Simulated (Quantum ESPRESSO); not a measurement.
Two runs for the O K edge of atom 2 in LiLuO2 (R-3m). Run A: Quantum ESPRESSO XSpectra, LDA, full core hole (charged cell), 16-atom cell with 6.3 Å between holes, 4×4×4 k points, dipole transitions, Lorentzian half width 0.4 eV, without spin-orbit coupling. Run B differs in one choice.

Energy from the lowest empty level; intensity scaled to a mean of 1 over the first 20 eV:

| E (eV) | A | B |
| --- | --- | --- |
| -2.0 | 0.09 | 0.10 |
| -1.0 | 0.17 | 0.20 |
| 0.0 | 0.59 | 0.91 |
| 1.0 | 1.61 | 1.34 |
| 2.0 | 1.78 | 2.04 |
| 3.0 | 2.01 | 1.37 |
| 4.0 | 1.04 | 0.78 |
| 5.0 | 1.06 | 0.91 |
| 6.0 | 2.04 | 2.37 |
| 7.0 | 2.35 | 2.02 |
| 8.0 | 1.37 | 1.56 |
| 9.0 | 1.23 | 1.23 |
| 10.0 | 0.80 | 1.15 |
| 11.0 | 0.49 | 0.88 |
| 12.0 | 0.39 | 0.49 |
| 13.0 | 0.33 | 0.43 |
| 14.0 | 0.41 | 0.43 |
| 15.0 | 0.40 | 0.32 |
| 16.0 | 0.42 | 0.32 |
| 17.0 | 0.40 | 0.37 |
| 18.0 | 0.47 | 0.48 |
| 19.0 | 0.64 | 0.53 |
| 20.0 | 0.72 | 0.66 |
| 21.0 | 1.04 | 0.88 |
| 22.0 | 1.02 | 1.13 |
| 23.0 | 1.05 | 1.35 |
| 24.0 | 1.23 | 1.31 |
| 25.0 | 1.40 | 1.60 |
| 26.0 | 1.41 | 1.23 |
| 27.0 | 0.80 | 0.83 |
| 28.0 | 0.73 | 0.61 |
| 29.0 | 0.52 | 0.53 |
| 30.0 | 0.52 | 0.53 |
| 31.0 | 0.42 | 0.50 |
| 32.0 | 0.39 | 0.48 |

What was changed?
a) the size of the supercell
b) the plane-wave cutoff
c) the radius of the reconstruction
d) the broadening

(a): run B changes the supercell atoms from 16 to 8, and the k mesh follows the cell. The scaled spectrum changes by 20 % r.m.s. The highest intensity below 16 eV goes from 6.9 eV (2.38) to 6.4 eV (2.78). Other settings could leave a like mark; this is the one that was changed.

Wall times in the study that this comes from, which may hold more runs than are used here (LDA, LiLuO2, cutoff 50 Ry), all on 4 MPI ranks of AMD EPYC 9R45 (Zen 5), shared host:

| program | run | atoms | k-mesh | core hole | wall time |
| --- | --- | --- | --- | --- | --- |
| Quantum ESPRESSO's pw.x | SCF | 4 | 10×10×10 | – | 51 s |
| Quantum ESPRESSO's pw.x | SCF | 16 | 4×4×4 | FCH | 89 s |
| Quantum ESPRESSO's xspectra.x | absorption spectrum | 16 | 4×4×4 | FCH | 71 s |
| Quantum ESPRESSO's pw.x | SCF (altered settings) | 8 | 6×6×6 | FCH | 38 s |
| Quantum ESPRESSO's xspectra.x | absorption spectrum (altered settings) | 8 | 8×8×8 | FCH | 2 min |

Each time is that of one step. Some steps read the files of earlier runs, which need not all be listed here.

[Hosts, paths, dates, database ids (printed as entryN), source tags and the programs' standing remarks are cut or masked in the printed files.]

[Lists of maxima count a maximum above −3 eV only where it reaches 4 % of the highest in the window and stands out from its surroundings by 2 % of it (1.5 % where it reaches 55 %); shoulders and weaker maxima are passed over, and of the rest the first, up to two pre-edge ones and the few strongest are named.]

[This study's Quantum ESPRESSO runs used version 7.5.]
